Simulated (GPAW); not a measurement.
# Ba2HN: optical spectrum from first principles, part 2 of 2

Aim: the dielectric function of Ba2HN, and the optical constants that follow from it.

GPAW 26.7.0; DFT, LDA, plane-wave PAW (GPAW data sets), scalar-relativistic, RPA, optical limit.

So far. Step 2 (Ground state): There is a gap, 1.07 eV on this mesh (points off the mesh can give less), so no carriers' term is needed.

## (4) Dielectric function on the coarser mesh, 4×4×4

The spectrum is a sum over the zone, so the mesh is the first thing to converge.

This step: DFT, LDA, plane-wave PAW (GPAW data sets), scalar-relativistic, RPA, optical limit (GPAW 26.7.0).

df.py reads:

```python
from gpaw.response.df import DielectricFunction

df = DielectricFunction('full.gpw', frequencies={'type': 'nonlinear', 'domega0': 0.03, 'omega2': 8},
                        ecut=30,
                        eta=0.1,
                        nbands=59,
                        txt='df.txt')
for direction in ['x']:
    df.get_dielectric_function(xc='RPA', direction=direction, filename=f'df_{direction}.csv')
```

The run is started by

```bash
> OMP_NUM_THREADS=1 python df.py
```

What it wrote:

```text
Using integrator: PointIntegrator
NonLinearFrequencyDescriptor(from 0.000 to 57.539 eV, 483 points)
Nonperiodic BCs:  [False False False]
Using integrator: PointIntegrator
NonLinearFrequencyDescriptor(from 0.000 to 57.539 eV, 483 points)
Nonperiodic BCs:  [False False False]

Calculating chi0 body with:
    Ground state adapter containing:
    Number of spins: 1
    Number of kpoints: 64
    Number of irreducible kpoints: 24
    Number of completely occupied states: 13
    Number of partially occupied states: 13

    Linear response parametrization:
    q_c: [0.0, 0.0, 0.0]
    Number of frequency points: 483
    Planewave cutoff: 30.0
    Number of bands: 59
    Number of planewaves: 37
    Broadening (eta): 0.1

Integrating chi0 body.

Symmetries of q_c:
    Direct symmetries (Uq -> q): 4
    Indirect symmetries (TUq -> q): 0
In total 4 allowed symmetries.

24 groups of equivalent kpoints. 62.5% reduction.

Integral kind: spectral function

Calculating chi0 optical extensions with:
    Ground state adapter containing:
    Number of spins: 1
    Number of kpoints: 64
    Number of irreducible kpoints: 24
    Number of completely occupied states: 13
    Number of partially occupied states: 13

    Linear response parametrization:
    Number of frequency points: 483
    Planewave cutoff: 30.0
    Number of bands: 59
    Number of planewaves: 37
    Broadening (eta): 0.1
Integrating chi0 head and wings.

Symmetries of q_c:
    Direct symmetries (Uq -> q): 4
    Indirect symmetries (TUq -> q): 0
In total 4 allowed symmetries.

24 groups of equivalent kpoints. 62.5% reduction.

Integral kind: spectral function wings
```

Run time: 35 s. Hardware: 1 thread of Arm Neoverse V2, shared host; peak memory 0.37 GiB.

Numbers from this step:

- electronic dielectric constant ε∞ along x: 7.636

Some rows of df_x.csv (energy; Re and Im without local fields; Re and Im with them):

```text
0.000000, 8.364501, -0.000000, 7.635688, -0.000000
0.651243, 8.804060, 0.156352, 8.025252, 0.138084
1.347938, 9.772511, 1.952457, 8.956214, 1.694854
2.095014, 12.150230, 5.829401, 10.773278, 4.953081
2.898142, 5.878178, 11.315393, 6.202236, 10.514380
3.763875, 5.463183, 4.089730, 4.927400, 3.709909
4.699832, 3.080566, 7.620100, 3.142246, 6.698896
5.714917, 0.755591, 4.781602, 0.761004, 4.521482
6.819608, 0.637508, 2.719261, 0.448214, 2.532388
8.026317, 0.240243, 2.814604, 0.171577, 2.805719
9.349861, 0.170009, 1.599366, -0.059750, 1.608996
10.808071, 0.756541, 0.661398, 0.254084, 0.705210
12.422601, 1.686674, 0.825592, 1.036163, 0.639886
14.220012, 1.062945, 1.739581, 0.900154, 1.021399
16.233242, 0.427061, 1.820974, 0.844552, 1.314100
18.503643, 0.092842, 1.891982, 0.648789, 1.160262
21.083856, -0.320195, 0.970098, 0.785126, 0.927070
24.041937, 0.116730, 0.387900, 0.292468, 0.680971
27.467452, 0.329433, 0.240158, 0.521338, 0.387820
```

The Im ε, E ∥ x has structure finer than the step of the table below, so its rows give means over 1 eV, whole bins alone (the curve runs from 0 to 27.5 eV). Peaks (eV: height): 2.3: 9.73, 2.9: 11.0, 3.9: 6.63, 4.7: 7.13, 5.4: 6.74.

Sum at mesh points, not converged in k; values under the direct gap are tails of Lorentzian lines. Im ε, E ∥ x against photon energy; means over each step:

| photon energy (eV) | Im ε, E ∥ x |
| --- | --- |
| 1 | 0.684 |
| 2 | 5.43 |
| 3 | 6.52 |
| 4 | 4.45 |
| 5 | 5.47 |
| 6 | 4.11 |
| 7 | 2.59 |
| 8 | 2.65 |
| 9 | 1.83 |
| 10 | 1.20 |
| 11 | 0.793 |
| 12 | 0.733 |
| 13 | 0.861 |
| 14 | 1.30 |
| 15 | 1.16 |
| 16 | 1.20 |
| 17 | 1.31 |
| 18 | 1.14 |
| 19 | 0.994 |
| 20 | 1.02 |
| 21 | 0.998 |
| 22 | 1.35 |
| 23 | 1.07 |
| 24 | 0.628 |
| 25 | 0.524 |
| 26 | 0.451 |

The reflectivity at normal incidence, E ∥ x has structure finer than the step of the table below, so its rows give means over 1 eV, whole bins alone (the curve runs from 0 to 27.5 eV). Peaks (eV: height): 2.3: 35.8, 3.0: 39.2, 4.0: 29.2, 4.8: 33.0, 5.4: 32.6, 6.2: 33.3, 8.3: 28.0.

Sum at mesh points, not converged in k. The reflectivity at normal incidence, E ∥ x by photon energy; means over each step:

| photon energy (eV) | reflectivity at normal incidence, E ∥ x (%) |
| --- | --- |
| 1 | 24.6 |
| 2 | 30.7 |
| 3 | 29.5 |
| 4 | 22.1 |
| 5 | 26.9 |
| 6 | 29.4 |
| 7 | 18.4 |
| 8 | 22.0 |
| 9 | 19.8 |
| 10 | 13.9 |
| 11 | 8.26 |
| 12 | 3.17 |
| 13 | 3.48 |
| 14 | 7.34 |
| 15 | 5.65 |
| 16 | 6.56 |
| 17 | 7.37 |
| 18 | 7.84 |
| 19 | 6.27 |
| 20 | 6.34 |
| 21 | 6.10 |
| 22 | 9.57 |
| 23 | 16.0 |
| 24 | 13.9 |
| 25 | 8.37 |
| 26 | 7.61 |

The loss function −Im 1/ε at q → 0, E ∥ x has structure finer than the step of the table below, so its rows give means over 1 eV, whole bins alone (the curve runs from 0 to 27.5 eV). Peaks (eV: height): 10.3: 0.989, 10.7: 1.26, 14.1: 0.641, 18.7: 0.784, 23.7: 1.77, 24.5: 1.85, 25.9: 1.50.

Sum at mesh points, not converged in k; values under the direct gap are tails of Lorentzian lines. The loss function −Im 1/ε at q → 0, E ∥ x by energy loss; means over each step:

energy loss (eV), loss function −Im 1/ε at q → 0, E ∥ x and a bar:
```
        1       0.01 
        2       0.05 #
        3       0.11 ##
        4       0.15 ###
        5       0.16 ###
        6       0.25 #####
        7       0.37 #######
        8       0.38 #######
        9       0.55 ###########
       10       0.80 ################
       11       0.90 ##################
       12       0.54 ###########
       13       0.34 #######
       14       0.50 ##########
       15       0.43 #########
       16       0.52 ##########
       17       0.50 ##########
       18       0.66 #############
       19       0.67 #############
       20       0.66 #############
       21       0.66 #############
       22       0.56 ###########
       23       0.94 ###################
       24       1.50 ##############################
       25       1.40 ############################
       26       1.41 ############################
```

The Im ε, E ∥ x has structure finer than the step of the table below, so its rows give means over 0.5 eV, whole bins alone (the curve runs from 0 to 27.5 eV). Peaks (eV: height): without local fields 2.28: 11.4, 2.94: 11.5, 3.94: 7.02, 4.75: 7.96, 5.32: 7.12, 13.69: 3.23, 15.15: 3.05; with local fields 2.32: 9.73, 2.94: 11.0, 3.94: 6.63, 4.75: 7.13, 5.37: 6.74.

Sum at mesh points, not converged in k; values under the direct gap are tails of Lorentzian lines. The Im ε, E ∥ x by photon energy; means over each step:

```
photon energy (eV)  without local fields  with local fields
               0.5                 0.112             0.0995
               1.0                 0.610              0.522
               1.5                  2.45               2.16
               2.0                  6.19               5.36
               2.5                  7.17               6.51
               3.0                  8.43               7.93
               3.5                  4.69               4.41
               4.0                  5.64               5.11
               4.5                  5.80               5.09
               5.0                  5.26               4.86
               5.5                  5.77               5.46
               6.0                  4.57               4.43
               6.5                  2.81               2.72
               7.0                  2.83               2.59
               7.5                  2.93               2.74
               8.0                  2.84               2.83
               8.5                  2.04               2.05
               9.0                  1.87               1.84
               9.5                  1.44               1.42
              10.0                  1.24               1.24
              10.5                  1.02               1.09
              11.0                 0.653              0.660
              11.5                 0.930              0.720
              12.0                  1.04              0.757
              12.5                 0.927              0.718
              13.0                  1.57              0.806
              13.5                  2.78               1.28
              14.0                  2.12               1.36
              14.5                  1.62              0.946
              15.0                  2.48               1.21
              15.5                  2.31               1.29
              16.0                  1.97               1.23
              16.5                  1.92               1.13
              17.0                  2.32               1.34
              17.5                  1.85               1.35
              18.0                  1.70               1.07
              18.5                  1.81               1.10
              19.0                  2.00              0.927
              19.5                  1.77               1.06
              20.0                  1.43               1.01
              20.5                  1.06               1.01
              21.0                 0.905              0.973
              21.5                 0.890               1.01
              22.0                 0.562               1.41
              22.5                 0.375               1.39
              23.0                 0.406               1.07
              23.5                 0.286              0.794
              24.0                 0.336              0.638
              24.5                 0.267              0.523
              25.0                 0.321              0.542
              25.5                 0.297              0.523
              26.0                 0.259              0.440
              26.5                 0.254              0.418
              27.0                 0.219              0.347
```

Optical constants at common wavelengths, from n + ik = √ε:

```csv
wavelength (nm),n,k,R (%),1/α
1064,3.08,0.144,26.1,586 nm
633,3.06,0.710,28.0,71 nm
532,2.97,1.616,35.4,26 nm
405,2.04,1.904,36.6,17 nm
308,1.97,1.446,27.8,17 nm
248,1.70,1.136,20.8,17 nm
193,1.02,1.236,27.1,12 nm
```

Below the direct gap, k and the depth come from the tails of the Lorentzian lines, not from transitions.

Rows near the edge hang on the gap, which this functional as a rule makes too small, and phonon-assisted absorption is left out.

## (5) Results

```yaml
electronic_dielectric_constant_eps_infinity_along_x: 7.64
```

**Reading.** At this level (LDA, RPA) Ba2HN has ε∞ = 7.64 and n = 2.88 at 1550 nm. On the mesh the gap is 0.92 eV and the least direct gap 1.28 eV, so on this mesh the band edges lie at different points. Local fields change the static value along x from 8.36 to 7.64 (-9 %). Excitons and phonon-assisted transitions are missing; LDA gaps are as a rule too small, which pulls the onset down and ε∞ up. Spin-orbit coupling is left out although heavy atoms are present. The curves end at 27 eV, about where the summed bands run out. The sum runs over mesh points 0.46 Å⁻¹ apart with no interpolation, so peaks are partly noise of the mesh; over so small a direct gap single mesh points weigh heavily, so ε∞, n and their changes from run to run can be far off. Besides steps told in other documents, this task had 1 step that ran out of time; those not told in a step above aren't shown.

[Machine, clock and banner lines and Python warnings are left out of the logs.]

[Logs are printed without paths, hosts, clocks, repeated set-up lines and the standing remarks that a program may print on its own settings, such as how far it seeks lower states.]

[Hosts, paths, dates, database ids (printed as entryN), source tags and the programs' standing remarks are cut or masked in the printed files.]
